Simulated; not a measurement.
# The gap of AlAs (F-43m): a ladder of methods and an error budget, part 2 of 2

Aim: a best estimate of the quasiparticle gap of AlAs (F-43m), with each correction and its cost laid out.

Density functionals, hybrids, G0W0, plane waves, PAW. Known limits of the many-body steps: not at the basis limit; no spin-orbit coupling.

So far. Step 8 (G0W0, 8×8×8 mesh, 762 empty bands, screening to 380 eV …): Against the run with 8×8×8 mesh, 407 empty bands, screening to 250 eV, hard PAW files, the gap moves by +0.03 eV. Step 9 (G0W0@PBE, 10×10×10 mesh, 189 empty bands, screening to …): Against the run with 8×8×8 mesh, 189 empty bands, screening to 150 eV, hard PAW files, the gap moves by +0.002 eV.

In doubt: masses and optical values from hybrid runs of this build are listed as unsure (steps 10, 11), which bears on the screening that GW takes from such a start.

### Step 10. G0W0@HSE06, 8×8×8 mesh, 407 empty bands, screening to 250 eV, hard PAW files

One-shot GW remembers its start. Another functional's orbitals and levels show by how much. Bands and cutoff differ from the step before, so it is read against an earlier run that matches them.

This step: G0W0 on HSE06, plane waves, PAW.

The input, input.yaml:

```yaml
crystal:
  lattice:
    - [0.0, 2.8304, 2.8304]
    - [2.8304, 0.0, 2.8304]
    - [2.8304, 2.8304, 0.0]
  atoms:
    - { symbol: Al, position: [0.0, 0.0, 0.0] }
    - { symbol: As, position: [0.25, 0.25, 0.25] }
kpoints:
  mp_grid: { grid: [8, 8, 8] }
hamiltonian:
  xc: hse06
  pseudopotentials: { kind: paw, source: dft }
scf:
  occupations: { method: fixed }
gw:
  n_empty_bands: 407
  ecut_chi: 250
  qp_bands: [v2, c2]
  qp_kpoints: band_edges
  screening: { model: contour_deformation }
```

The run is started by

```bash
$ dft run input.yaml --threads 3 --pin off --max-ram 92160MiB --backend cuda --events-out ev --progress --plain --runs-dir out --devices 1 --max-vram 13GiB
```

The job ended after 6.2 min (1 × NVIDIA H100 80GB HBM3 (shared by 6 runs) with 3 threads of AMD EPYC 7R13 (Zen 3), shared host; peak memory 7.9 GiB; 11 min of CPU time).

This step gave:

```yaml
bands_summed: 420
rpa_eps_infinity_on_this_mesh_eigenvalues: 7.025, 7.025, 7.025
plane_waves_in_the_screening_matrix: 411
g0w0_gap_on_the_mesh: 2.497 eV
k_of_the_valence_top: 0, 0, 0
k_of_the_conduction_bottom: 0, -0.5, -0.5
starting_gap_on_the_mesh: 2.075 eV
least_direct_g0w0_gap_on_the_computed_points: 3.396 eV
```

Against the run with 8×8×8 mesh, 407 empty bands, screening to 250 eV, hard PAW files on PBE, the gap moves by +0.29 eV, while the start moved by +0.63 eV.

### Step 11. G0W0@PBE0, 8×8×8 mesh, 407 empty bands, screening to 250 eV, hard PAW files

This step: G0W0 on PBE0, plane waves, PAW.

Edit input.yaml of step 10 so:

```diff
@@ -11,3 +11,3 @@
 hamiltonian:
-  xc: hse06
+  xc: pbe0
   pseudopotentials: { kind: paw, source: dft }
```

Wall time 4.1 min (1 × NVIDIA H100 80GB HBM3 (shared by 6 runs) with 3 threads); peak memory 7.7 GiB.

Numbers from this step:

| Property | Result |
| --- | --- |
| bands summed | 420 |
| RPA ε∞ on this mesh (eigenvalues) | 6.260, 6.260, 6.260 |
| plane waves in the screening matrix | 411 |
| G0W0 gap on the mesh | 2.669 eV |
| k of the valence top | 0, 0, 0 |
| k of the conduction bottom | 0, -0.5, -0.5 |
| starting gap on the mesh | 2.724 eV |
| least direct G0W0 gap on the computed points | 3.573 eV |

Against the run with 8×8×8 mesh, 407 empty bands, screening to 250 eV, hard PAW files on HSE06, the gap moves by +0.17 eV, while the start moved by +0.65 eV.

### Step 12. G0W0@LDA, 8×8×8 mesh, 407 empty bands, screening to 250 eV, hard PAW files

This step: G0W0 on LDA, plane waves, PAW.

Edit input.yaml of step 11 so:

```diff
@@ -11,3 +11,3 @@
 hamiltonian:
-  xc: pbe0
+  xc: lda
   pseudopotentials: { kind: paw, source: dft }
```

Elapsed: 2.7 min, on 1 × NVIDIA H100 80GB HBM3 (shared by 6 runs) with 3 threads; peak memory 2.6 GiB; 4.8 min of CPU time.

This step gave:

```yaml
bands_summed: 420
rpa_eps_infinity_on_this_mesh_eigenvalues: 9.629, 9.629, 9.629
plane_waves_in_the_screening_matrix: 411
g0w0_gap_on_the_mesh: 2.139 eV
k_of_the_valence_top: 0, 0, 0
k_of_the_conduction_bottom: 0, -0.5, -0.5
starting_gap_on_the_mesh: 1.349 eV
least_direct_g0w0_gap_on_the_computed_points: 2.885 eV
```

Against the run with 8×8×8 mesh, 407 empty bands, screening to 250 eV, hard PAW files on PBE0, the gap moves by −0.53 eV, while the start moved by −1.37 eV.

### Step 13. The ladder

Times are wall times on 1 × NVIDIA H100 80GB HBM3 (shared by 6 runs) with 3 threads of AMD EPYC 7R13 (Zen 3), shared host. The host was busy with other work, so they are no guide to cost. G0W0 rows are gaps on the mesh, lowered by the amount that the mesh misses the start's edges, a rough step that assumes the same correction there.

| level | gap (eV) | least direct gap (eV) | time |
| --- | --- | --- | --- |
| PBE | 1.45 | 2.06 | 16 s |
| PBE+SOC | 1.35 | 1.96 | 6.7 s |
| HSE06 | 2.09 | 2.99 | 13 s |
| HSE06+SOC | 1.99 | 2.89 | 19 s |
| G0W0@PBE (189 empty bands, hard PAW) | 2.13 | - | 56 s |
| G0W0@PBE (407 empty bands, hard PAW) | 2.21 | - | 3.4 min |
| G0W0@PBE (762 empty bands, hard PAW) | 2.24 | - | 8.7 min |
| G0W0@PBE (189 empty bands, 10×10×10, hard PAW) | 2.13 | - | 4.1 min |
| G0W0@HSE06 (407 empty bands, hard PAW) | 2.50 | - | 6.2 min |
| G0W0@PBE0 (407 empty bands, hard PAW) | 2.67 | - | 4.1 min |
| G0W0@LDA (407 empty bands, hard PAW) | 2.14 | - | 2.7 min |

### Step 14. Adding up the best estimate

| term | eV | running total (eV) |
| --- | --- | --- |
| G0W0 on the mesh, top rung | 2.236 | 2.236 |
| to the limit, by a line in one over the bands through the two top rungs | +0.036 | 2.273 |
| shift on 10×10×10 less that on 8×8×8 | +0.002 | 2.274 |
| spin-orbit change, from PBE | −0.098 | 2.177 |

Changes that are not added in, each against a run with equal bands and cutoff:

| change | eV |
| --- | --- |
| start HSE06 | +0.29 |
| start PBE0 | +0.46 |
| start LDA | −0.07 |

### Step 15. Summary of results

| Item | Value |
| --- | --- |
| PBE gap | 1.45 eV, indirect |
| HSE06 | 2.09 eV |
| G0W0, top rung on the mesh | 2.24 eV |
| best estimate, G0W0@PBE with spin-orbit change | 2.18 eV |
| GW settings of the top rung | 8×8×8 mesh, 762 empty bands, screening to 380 eV, hard PAW files |
| known limits | one-shot GW, static lattice |

The best estimate for G0W0@PBE is 2.18 eV, indirect by PBE+SOC, against 1.35 eV at the start (both with spin-orbit coupling). The pair of rungs below gives a limit +0.002 eV away. Of the changes left open the largest, +0.46 eV, comes from starting at PBE0. Among the functionals HSE06 comes nearest: −0.18 eV from the estimate without its spin-orbit term (2.27 eV). All runs took 31 min, 97 % of it in G0W0. Against experiment, by the best estimate: the direct gap of 2.89 eV lies −0.12 eV from the measured 3.018 eV (direct, 300 K, quoted 2023). An exciton line or allowed optical edge lies below the quasiparticle gap by the binding energy; a forbidden edge can push the onset above it. The calculation has static nuclei and no excitons; a measured gap holds zero-point and thermal motion, which mostly lowers it.

[Paths, hosts, dates, memory and timing lines, banners, echoed tables and standing remarks are left out of the program output.]

[Logs are printed without paths, hosts, clocks, repeated set-up lines and the standing remarks that a program may print on its own settings, such as how far it seeks lower states.]

[Runs of the session that timed out or met a known fault of the program may be left out.]

[Cells called generated may have been cut or substituted from an entry of the Crystallography Open Database or the Materials Project.]

[Hosts, paths, dates, database ids (printed as entryN), source tags and the programs' standing remarks are cut or masked in the printed files.]
